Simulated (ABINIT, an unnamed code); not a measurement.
# CsCdF3 (Pm-3m): G0W0 on several meshes in ABINIT

How does the mesh move the gap of CsCdF3 (Pm-3m)?

Program: ABINIT 10.8.3. Level of theory: LDA and many-body steps on it, plane waves. Results are calculated unless marked as measured.

### 1. The starting structure

The structure is cubic, space group Pm-3m (No. 221). The conventional cell has a = 4.487 Å, b = 4.487 Å, c = 4.487 Å, α = 90.00°, β = 90.00°, γ = 90.00°. Nearest to Cs lie 12 F at 3.17 Å. Nearest to Cd lie 6 F at 2.24 Å. F has 2 Cd at 2.24 Å and 4 Cs at 3.17 Å nearest. Farther neighbours and most contacts between anions are not listed.

The cell and positions are those that the Materials Project relaxed with its own functionals (PBE, PBE+U or r2SCAN), kept fixed. Spin-orbit coupling is left out unless a step names it.

### 2. Empty states on the mesh, 2×2×2 mesh, 187 bands

This step: ABINIT 10.8.3; DFT, LDA, plane waves, norm-conserving pseudopotentials.

The sums over transitions need many empty states on a uniform mesh; this step solves for them.

run.abi reads:

```
acell 3*1.0 Angstrom
rprim 
  4.486810680000 0.000000000000 0.000000000000
  0.000000000000 4.486810680000 0.000000000000
  0.000000000000 0.000000000000 4.486810680000
ntypat 3
znucl 55 48 9
natom 5
typat 1 2 3 3 3
xred 
  0.000000000000 0.000000000000 0.000000000000
  0.500000000000 0.500000000000 0.500000000000
  0.000000000000 0.500000000000 0.500000000000
  0.500000000000 0.000000000000 0.500000000000
  0.500000000000 0.500000000000 0.000000000000
pp_dirpath "pseudos"
pseudos "Cs.upf, Cd.upf, F.upf"
ecut 47
ngkpt 2 2 2
nshiftk 1
shiftk 0 0 0
kptopt 1
chksymbreak 0
iscf -2
irdden 1
istwfk *1
nband 187
nbdbuf 16
tolwfr 1e-09
nstep 60
prtvol 0
indata_prefix "in"
outdata_prefix "out"
tmpdata_prefix "tmp"
```

Command:

```console
$ OMP_NUM_THREADS=1 mpirun -n 4 abinit run.abi > log
```

Numbers of over 12 decimals in the logs are rounded to 6 here.

Output:

```text
.Version 10.8.3 of ABINIT. v10.8.2 released Aug 2026.

 Symmetries : space group Pm -3 m (#221); Bravais cP (primitive cubic)
[... echo of the input left out ...]
== DATASET  1 ==================================================================
-   mpi_nproc: 4, omp_nthreads: 1 (-1 if OMP is not activated)

--- !DatasetInfo
iteration_state: {dtset: 1, }
dimensions: {natom: 5, nkpt: 4, mband: 187, nsppol: 1, nspinor: 1, nspden: 1, mpw: 9448, }
cutoff_energies: {ecut:  47.0, pawecutdg:  -1.0, }
[...]
2.74859    2.76298    2.76298    2.76298    2.78041    2.78041    2.78041    2.80093
   2.80093    2.80093    2.80723    2.80723    2.80723    2.82199    2.82199    2.86789
   2.92148    2.92189    2.93488
 prteigrs : prtvol=0 or 1, do not print more k-points.

== END DATASET(S) ==============================================================
================================================================================

 -outvars: echo values of variables after computation  --------
            nband         187
             nkpt           4
          spgroup         221
 [... the other variables as echoed above ...]

 Calculation completed.
```

Run time: 91 s. Hardware: 4 MPI ranks of Arm Neoverse V2, shared host; peak memory 0.5 GiB; 6.1 min of CPU time.

Numbers from this step:

| Item | Value |
| --- | --- |
| gap | 3.083 eV |
| k of the valence top | 0.5, 0.5, 0.5 |
| k of the conduction bottom | 0, 0, 0 |
| least direct gap | 4.172 eV |
| k points computed | 4 |
| lowest point of the top converged band, above the valence top | 73.0601 eV |

On this mesh the gap is 3.083 eV.

The density comes from a self-consistent run that is not shown.

### 3. Screening, 2×2×2 mesh, 84 bands, screening to 114.3 eV

The RPA dielectric matrix is built and inverted for each q.

This step: RPA screening on LDA, plane waves, norm-conserving pseudopotentials.

Changes to run.abi since step 2:

```diff
@@ -23,10 +23,11 @@
 chksymbreak 0
-iscf -2
-irdden 1
 istwfk *1
-nband 187
-nbdbuf 16
-tolwfr 1e-09
-nstep 60
-prtvol 0
+occopt 1
+irdwfk 1
+optdriver 3
+nband 84
+ecuteps 4.2
+inclvkb 2
+awtr 1
+symchi 1
 indata_prefix "in"
```

Output:

```text
.Version 10.8.3 of ABINIT. v10.8.2 released Aug 2026.

 Symmetries : space group Pm -3 m (#221); Bravais cP (primitive cubic)
[... echo of the input left out ...]
== DATASET  1 ==================================================================
-   mpi_nproc: 4, omp_nthreads: 1 (-1 if OMP is not activated)

--- !DatasetInfo
iteration_state: {dtset: 1, }
dimensions: {natom: 5, nkpt: 4, mband: 84, nsppol: 1, nspinor: 1, nspden: 1, mpw: 9448, }
cutoff_energies: {ecut:  47.0, pawecutdg:  -1.0, }
electrons: {nelect:   5.00000000E+01, charge:   0.00000000E+00, occopt:   1.00000000E+00, tsmear:   1.00000000E-02, }

 SCREENING: Calculation of the susceptibility and dielectric matrices

 Based on a program developped by R.W. Godby, V. Olevano, G. Onida, and L. Reining.
 Incorporated in ABINIT by V. Olevano, G.-M. Rignanese, and M. Torrent.
.Using double precision arithmetic ; gwpc =  8

[... cell and pseudopotentials left out ...]
--------------------------------------------------------------------------------

 ==== K-mesh for the wavefunctions ====
 Number of points in the irreducible wedge :     4
[... list of points left out ...]
 Together with 48 symmetry operations and time-reversal symmetry
 yields     8 points in the full Brillouin Zone.

 ==== Q-mesh for the screening function ====
 Number of points in the irreducible wedge :     4
[... list of points left out ...]
 Together with 48 symmetry operations and time-reversal symmetry
 yields     8 points in the full Brillouin Zone.

 setmesh: FFT mesh size selected  =    36x   36x   36
          total number of points  =        46656

 vcoul_init : cutoff-mode = AUXILIARY_FUNCTION
 q-points for optical limit:   1
     1)      0.000010    0.000020    0.000030

- screening: taking advantage of time-reversal symmetry
- Maximum band index for partially occupied states nbvw = 25
- Remaining bands to be divided among processors   nbcw = 59
- Number of bands treated by each node ~14

 Number of electrons calculated from density =   50.0000; Expected =   50.0000
 average of density, n =  0.082028
 r_s =    1.4277
 omega_plasma =   27.6271 [eV]

 calculating chi0 at frequencies [eV] :
  1    0.000000E+00    0.000000E+00
  2    0.000000E+00    2.762712E+01

--------------------------------------------------------------------------------
  q-point number  1        q = ( 0.000000, 0.000000, 0.000000) [r.l.u.]
--------------------------------------------------------------------------------
[... chi0 elements left out ...]
 For q-point:  0.000010 0.000020 0.000030
  dielectric constant =   2.7037
  dielectric constant without local fields =   2.9252

  Average fulfillment of the sum rule on Im[epsilon] for q-point    1 :     33.88  [%]
[... wings left out ...]
  q-point number  2        q = ( 0.500000, 0.000000, 0.000000) [r.l.u.]
--------------------------------------------------------------------------------
[... chi0 elements left out ...]
  Average fulfillment of the sum rule on Im[epsilon] for q-point    2 :     41.90  [%]

 [... 2 further q-points ...]
```

Run time: 18 s. Hardware: 4 MPI ranks; peak memory 1.3 GiB.

This step gave:

```
ε∞ with local fields, on this mesh, along the program's q direction : 2.704
the same without local fields                                       : 2.925
plasma frequency                                                    : 27.63 eV
plane waves in the screening matrix                                 : 251
```

Local fields lower ε∞ by 8 %. On a Γ-centred mesh this coarse the value itself is usually too large, while a short band sum pulls it down.

### 4. 2×2×2

The self-energy is evaluated for the states that the input lists, and the levels follow from it, in one-shot runs by the linearised quasiparticle equation.

This step: G0W0 on LDA, plane waves, norm-conserving pseudopotentials.

Changes to run.abi since step 3:

```diff
@@ -26,8 +26,17 @@
 irdwfk 1
-optdriver 3
+optdriver 4
 nband 84
+gwcalctyp 0
+ecutsigx 47
+symsigma 1
+nkptgw 2
+kptgw 
+  0.5000000000 0.5000000000 0.5000000000
+  0.0000000000 0.0000000000 0.0000000000
+bdgw 
+  24 28
+  23 28
 ecuteps 4.2
-inclvkb 2
-awtr 1
-symchi 1
+irdscr 1
+ppmodel 1
 indata_prefix "in"
```

Output:

```text
.Version 10.8.3 of ABINIT. v10.8.2 released Aug 2026.

 Symmetries : space group Pm -3 m (#221); Bravais cP (primitive cubic)
[... echo of the input left out ...]
== DATASET  1 ==================================================================
-   mpi_nproc: 4, omp_nthreads: 1 (-1 if OMP is not activated)

--- !DatasetInfo
iteration_state: {dtset: 1, }
dimensions: {natom: 5, nkpt: 4, mband: 84, nsppol: 1, nspinor: 1, nspden: 1, mpw: 9448, }
cutoff_energies: {ecut:  47.0, pawecutdg:  -1.0, }
electrons: {nelect:   5.00000000E+01, charge:   0.00000000E+00, occopt:   1.00000000E+00, tsmear:   1.00000000E-02, }

 SIGMA: Calculation of the GW corrections

 Based on a program developped by R.W. Godby, V. Olevano, G. Onida, and L. Reining.
 Incorporated in ABINIT by V. Olevano, G.-M. Rignanese, and M. Torrent.
.Using double precision arithmetic ; gwpc =  8

[... cell and pseudopotentials left out ...]
--------------------------------------------------------------------------------

 ==== K-mesh for the wavefunctions ====
 Number of points in the irreducible wedge :     4
[... list of points left out ...]
 Together with 48 symmetry operations and time-reversal symmetry
 yields     8 points in the full Brillouin Zone.

 ==== Q-mesh for screening function ====
 Number of points in the irreducible wedge :     4
[... list of points left out ...]
 Together with 48 symmetry operations and time-reversal symmetry
 yields     8 points in the full Brillouin Zone.

 vcoul_init : cutoff-mode = AUXILIARY_FUNCTION
 q-points for optical limit:   1
     1)      0.000010    0.000020    0.000030
 setmesh: FFT mesh size selected  =    54x   54x   54
          total number of points  =       157464

 Number of electrons calculated from density =   50.0000; Expected =   50.0000
 average of density, n =  0.082028
 r_s =    1.4277
 omega_plasma =   27.6271 [eV]

 === KS Band Gaps ===
  >>>> For spin  1
   Minimum direct gap =   4.1725 [eV], located at k-point      :   0.0000  0.0000  0.0000
   Fundamental gap    =   3.0826 [eV], Top of valence bands at :   0.5000  0.5000  0.5000
                                       Bottom of conduction at :   0.0000  0.0000  0.0000
 SIGMA fundamental parameters:
 PLASMON POLE MODEL  1
 number of plane-waves for SigmaX                 9435
 number of plane-waves for SigmaC and W            251
 number of plane-waves for wavefunctions          9435
 number of bands                                    84
 number of independent spin polarizations            1
 number of spinorial components                      1
 number of k-points in IBZ                           4
 number of q-points in IBZ                           4
 number of symmetry operations                      48
 number of k-points in BZ                            8
 number of q-points in BZ                            8
 number of frequencies for dSigma/dE                 9
 frequency step for dSigma/dE [eV]                0.25
 number of omega for Sigma on real axis              0
 max omega for Sigma on real axis  [eV]           0.00
 zcut for avoiding poles [eV]                     0.10

 EPSILON^-1 parameters (SCR file):
 dimension of the eps^-1 matrix on file            251
 dimension of the eps^-1 matrix used               251
 number of plane-waves for wavefunctions          9435
 number of bands                                    84
 number of q-points in IBZ                           4
 number of frequencies                               2
 number of real frequencies                          1
 number of imag frequencies                          1

 matrix elements of self-energy operator (all in [eV])

 Perturbative Calculation

--- !SelfEnergy_ee
iteration_state: {dtset: 1, }
kpoint     : [   0.500,    0.500,    0.500, ]
spin       : 1
KS_gap     :    7.032
QP_gap     :   10.042
Delta_QP_KS:    3.010
data: !SigmaeeData |
     Band     E0 <VxcDFT>   SigX SigC(E0)      Z dSigC/dE  Sig(E)    E-E0       E
       24   1.776 -25.210 -31.721   5.112   0.801  -0.248 -26.331  -1.121   0.655
       25   1.776 -25.210 -31.721   5.112   0.801  -0.248 -26.331  -1.121   0.655
       26   8.808 -10.170  -5.012  -2.990   0.872  -0.147  -8.281   1.889  10.697
       27   8.808 -10.170  -5.012  -2.990   0.872  -0.147  -8.281   1.889  10.697
       28   8.808 -10.170  -5.012  -2.990   0.872  -0.147  -8.281   1.889  10.697

--- !SelfEnergy_ee
iteration_state: {dtset: 1, }
kpoint     : [   0.000,    0.000,    0.000, ]
spin       : 1
KS_gap     :    4.172
QP_gap     :    7.630
Delta_QP_KS:    3.458
data: !SigmaeeData |
     Band     E0 <VxcDFT>   SigX SigC(E0)      Z dSigC/dE  Sig(E)    E-E0       E
       23   0.686 -21.440 -28.669   5.542   0.786  -0.272 -22.766  -1.326  -0.641
       24   0.686 -21.440 -28.669   5.542   0.786  -0.272 -22.766  -1.326  -0.641
       25   0.686 -21.440 -28.669   5.542   0.786  -0.272 -22.766  -1.326  -0.641
       26   4.858 -12.789  -7.394  -2.931   0.865  -0.156 -10.657   2.132   6.990
       27   9.186  -8.532  -3.718  -2.918   0.878  -0.138  -6.866   1.666  10.851
       28   9.186  -8.532  -3.718  -2.918   0.878  -0.138  -6.866   1.666  10.851

== END DATASET(S) ==============================================================
================================================================================

 -outvars: echo values of variables after computation  --------
           etotal      0.0000000000E+00
            nband          84
             nkpt           4
          spgroup         221
 [... the other variables as echoed above ...]

 Calculation completed.
```

Run time: 6.6 s. Hardware: 4 MPI ranks; peak memory 1 GiB.

This step gave:

- G0W0 gap on the points computed: 6.335 eV
- starting gap on the mesh: 3.083 eV
- k of the valence top: 0.5, 0.5, 0.5
- k of the conduction bottom: 0, 0, 0
- Z at the valence top: 0.801
- Z at the conduction bottom: 0.865
- least direct G0W0 gap on the computed points: 7.631 eV

The gap on the mesh goes from 3.08 eV to 6.33 eV, a correction of +3.25 eV.

### 5. Empty states on the mesh, 4×4×4 mesh, 92 bands

This step: DFT, LDA, plane waves, norm-conserving pseudopotentials.

Changes to run.abi since step 4:

```diff
@@ -18,3 +18,3 @@
 ecut 47
-ngkpt 2 2 2
+ngkpt 4 4 4
 nshiftk 1
@@ -23,20 +23,10 @@
 chksymbreak 0
+iscf -2
+irdden 1
 istwfk *1
-occopt 1
-irdwfk 1
-optdriver 4
-nband 84
-gwcalctyp 0
-ecutsigx 47
-symsigma 1
-nkptgw 2
-kptgw 
-  0.5000000000 0.5000000000 0.5000000000
-  0.0000000000 0.0000000000 0.0000000000
-bdgw 
-  24 28
-  23 28
-ecuteps 4.2
-irdscr 1
-ppmodel 1
+nband 92
+nbdbuf 8
+tolwfr 1e-09
+nstep 60
+prtvol 0
 indata_prefix "in"
```

Output:

```text
.Version 10.8.3 of ABINIT. v10.8.2 released Aug 2026.

 Symmetries : space group Pm -3 m (#221); Bravais cP (primitive cubic)
[... echo of the input left out ...]
== DATASET  1 ==================================================================
-   mpi_nproc: 4, omp_nthreads: 1 (-1 if OMP is not activated)

--- !DatasetInfo
iteration_state: {dtset: 1, }
dimensions: {natom: 5, nkpt: 10, mband: 92, nsppol: 1, nspinor: 1, nspden: 1, mpw: 9448, }
cutoff_energies: {ecut:  47.0, pawecutdg:  -1.0, }
[...]
1.31096    1.33337    1.33337    1.33337    1.44468    1.44468    1.44468    1.44677
   1.44677    1.47727    1.49653    1.49653    1.49653    1.51661    1.51661    1.51661
   1.53122    1.53122    1.53122    1.57481
 prteigrs : prtvol=0 or 1, do not print more k-points.

== END DATASET(S) ==============================================================
================================================================================

 -outvars: echo values of variables after computation  --------
            nband          92
             nkpt          10
          spgroup         221
 [... the other variables as echoed above ...]

 Calculation completed.
```

The job ended after 1.7 min (4 MPI ranks; peak memory 0.47 GiB; 7 min of CPU time).

Numbers from this step:

```
gap                                                           : 3.083 eV
k of the valence top                                          : 0.5, 0.5, 0.5
k of the conduction bottom                                    : 0, 0, 0
least direct gap                                              : 4.172 eV
k points computed                                             : 10
lowest point of the top converged band, above the valence top : 37.97 eV
```

On this mesh the gap is 3.083 eV.

### 6. Screening, 4×4×4 mesh, 84 bands, screening to 114.3 eV

This step: RPA screening on LDA, plane waves, norm-conserving pseudopotentials.

Changes to run.abi since step 5:

```diff
@@ -23,10 +23,11 @@
 chksymbreak 0
-iscf -2
-irdden 1
 istwfk *1
-nband 92
-nbdbuf 8
-tolwfr 1e-09
-nstep 60
-prtvol 0
+occopt 1
+irdwfk 1
+optdriver 3
+nband 84
+ecuteps 4.2
+inclvkb 2
+awtr 1
+symchi 1
 indata_prefix "in"
```

Output:

```text
.Version 10.8.3 of ABINIT. v10.8.2 released Aug 2026.

 Symmetries : space group Pm -3 m (#221); Bravais cP (primitive cubic)
[... echo of the input left out ...]
== DATASET  1 ==================================================================
-   mpi_nproc: 4, omp_nthreads: 1 (-1 if OMP is not activated)

--- !DatasetInfo
iteration_state: {dtset: 1, }
dimensions: {natom: 5, nkpt: 10, mband: 84, nsppol: 1, nspinor: 1, nspden: 1, mpw: 9448, }
cutoff_energies: {ecut:  47.0, pawecutdg:  -1.0, }
electrons: {nelect:   5.00000000E+01, charge:   0.00000000E+00, occopt:   1.00000000E+00, tsmear:   1.00000000E-02, }

 SCREENING: Calculation of the susceptibility and dielectric matrices

 Based on a program developped by R.W. Godby, V. Olevano, G. Onida, and L. Reining.
 Incorporated in ABINIT by V. Olevano, G.-M. Rignanese, and M. Torrent.
.Using double precision arithmetic ; gwpc =  8

[... cell and pseudopotentials left out ...]
--------------------------------------------------------------------------------

 ==== K-mesh for the wavefunctions ====
 Number of points in the irreducible wedge :    10
[... list of points left out ...]
 Together with 48 symmetry operations and time-reversal symmetry
 yields    64 points in the full Brillouin Zone.

 ==== Q-mesh for the screening function ====
 Number of points in the irreducible wedge :    10
[... list of points left out ...]
 Together with 48 symmetry operations and time-reversal symmetry
 yields    64 points in the full Brillouin Zone.

 setmesh: FFT mesh size selected  =    36x   36x   36
          total number of points  =        46656

 vcoul_init : cutoff-mode = AUXILIARY_FUNCTION
 q-points for optical limit:   1
     1)      0.000010    0.000020    0.000030

- screening: taking advantage of time-reversal symmetry
- Maximum band index for partially occupied states nbvw = 25
- Remaining bands to be divided among processors   nbcw = 59
- Number of bands treated by each node ~14

 Number of electrons calculated from density =   50.0000; Expected =   50.0000
 average of density, n =  0.082028
 r_s =    1.4277
 omega_plasma =   27.6271 [eV]

 calculating chi0 at frequencies [eV] :
  1    0.000000E+00    0.000000E+00
  2    0.000000E+00    2.762712E+01

--------------------------------------------------------------------------------
  q-point number  1        q = ( 0.000000, 0.000000, 0.000000) [r.l.u.]
--------------------------------------------------------------------------------
[... chi0 elements left out ...]
 For q-point:  0.000010 0.000020 0.000030
  dielectric constant =   2.6134
  dielectric constant without local fields =   2.8328

  Average fulfillment of the sum rule on Im[epsilon] for q-point    1 :     34.14  [%]
[... wings left out ...]
  q-point number  2        q = ( 0.250000, 0.000000, 0.000000) [r.l.u.]
--------------------------------------------------------------------------------
[... chi0 elements left out ...]
  Average fulfillment of the sum rule on Im[epsilon] for q-point    2 :     47.73  [%]

 [... 8 further q-points ...]
```

Elapsed: 98 s, on 4 MPI ranks; peak memory 2.1 GiB.

Numbers from this step:

```
ε∞ with local fields, on this mesh, along the program's q direction : 2.613
the same without local fields                                       : 2.833
plasma frequency                                                    : 27.63 eV
plane waves in the screening matrix                                 : 251
```

(Continued in part 2 of 2.)

[Paths, hosts, dates, memory and timing lines, banners, echoed tables and standing remarks are left out of the program output.]

[Logs are printed without paths, hosts, clocks, repeated set-up lines and the standing remarks that a program may print on its own settings, such as how far it seeks lower states.]

[Runs of the session that timed out or met a known fault of the program may be left out.]

[Hosts, paths, dates, database ids (printed as entryN), source tags and the programs' standing remarks are cut or masked in the printed files.]

[G0W0 gaps are taken among the corrected bands and points alone; a level outside them can change the order at an edge.]

[Where the unnamed code stands beside ABINIT at settings called matched, ABINIT's density can come from a denser mesh and the files from another edition; pairs whose starting gaps differed by over 0.03 eV were left out, so agreement reads better than it is.]
